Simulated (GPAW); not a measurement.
Quasiparticle gap of BaO2 (I4/mmm) in GPAW. Symmetry: I4/mmm, No. 139, tetragonal system. Conventional cell: a = 3.802 Å, b = 3.802 Å, c = 6.779 Å, α = 90.00°, β = 90.00°, γ = 90.00°. Nearest to Ba lie 10 O at 2.65 to 2.79 Å. O has 1 O at 1.48 Å and 5 Ba at 2.65 to 2.79 Å nearest. Farther neighbours and most contacts between anions are not listed. The calculation used DFT, LDA, plane waves, PAW (and 1 further level or step) in GPAW 26.7.0, with cutoff 600 eV, GPAW PAW setups 1.2.1 data release, 4×4×4 k-mesh, nbands 121 in one of its runs. The LDA gap is 1.97 eV, direct and the G0W0 gap on the mesh is 3.77 eV. The GW settings are 4×4×4 mesh, 111 bands, screening to 100 eV, Godby-Needs plasmon pole and the known limits are not at the basis limit; no spin-orbit coupling. It took 3 runs, 67 s in all on 4 MPI ranks of Arm Neoverse V2, shared host (the runs of this entry). G0W0 moves the gap on the mesh from 1.97 eV to 3.77 eV (+1.79 eV), with Z of 0.78 and 0.86 at the edges. Only 2 of the mesh's irreducible points were corrected, so a valley elsewhere could overtake. The cell and positions come from the Crystallography Open Database and are kept as given unless a step says otherwise. Limits: no spin-orbit coupling. Bands and cutoff are finite, so the gap is not at the basis limit. The miss can reach some tenths of an eV and take either sign; the mesh is an error of its own.

```xyz
3
Lattice="-1.9008 1.9008 3.3893 1.9008 -1.9008 3.3893 1.9008 1.9008 -3.3893" Properties=species:S:1:pos:R:3 pbc="T T T"
Ba    0.0000    0.0000    0.0000
O     0.0000    0.0000    2.6484
O     0.0000    0.0000    4.1302
```

[Paths, hosts, dates, memory and timing lines, banners, echoed tables and standing remarks are left out of the program output.]

[Logs are printed without paths, hosts, clocks, repeated set-up lines and the standing remarks that a program may print on its own settings, such as how far it seeks lower states.]

[Runs of the session that timed out or met a known fault of the program may be left out.]

[Hosts, paths, dates, database ids (printed as entryN), source tags and the programs' standing remarks are cut or masked in the printed files.]
